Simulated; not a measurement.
Computed results, one entry a study.

```json
{"subject": "Tc of K (Im-3m) from its phonons", "lattice_ang": [[-2.6429, 2.6429, 2.6429], [2.6429, -2.6429, 2.6429], [2.6429, 2.6429, -2.6429]], "atoms": [["K", 0.0, 0.0, 0.0]], "method": "DFT PBE, scalar-relativistic, plane waves, PAW", "program": "unnamed code", "settings_of_one_run": "cutoff 420 eV, 12×12×12 k-mesh, Methfessel-Paxton occupations, smearing width 0.2 eV, 16×16×16 scattering mesh, 4×4×4 q-mesh", "cost": "7 runs, 5.3 min in all on 4 threads of Arm Neoverse V2, shared host (the runs of this entry)", "notes": "Rows over the melting point describe no crystal. By the run’s own test λ is not converged in the fine mesh: it moves by 3 % between the two finest, and by up to 5 % in the other runs. The run’s transport test calls it not converged in the mesh; ρ(300 K) moves by 6 % in the component that moves most. μ* is a typed number, phonons are harmonic, and spin fluctuations are left out; with λ this near or under μ*(1 + 0.62 λ), the formulas give Tc only to its order of magnitude, or none.", "results": {"meshes": "q 4×4×4, k 12×12×12, scattering 16×16×16", "coupling_constant_lambda": "0.138", "log_mean_phonon_energy_omega_log": "6.04 meV"}}
```

[Logs are printed without paths, hosts, clocks, repeated set-up lines and the standing remarks that a program may print on its own settings, such as how far it seeks lower states.]

[Hosts, paths, dates, database ids (printed as entryN), source tags and the programs' standing remarks are cut or masked in the printed files.]
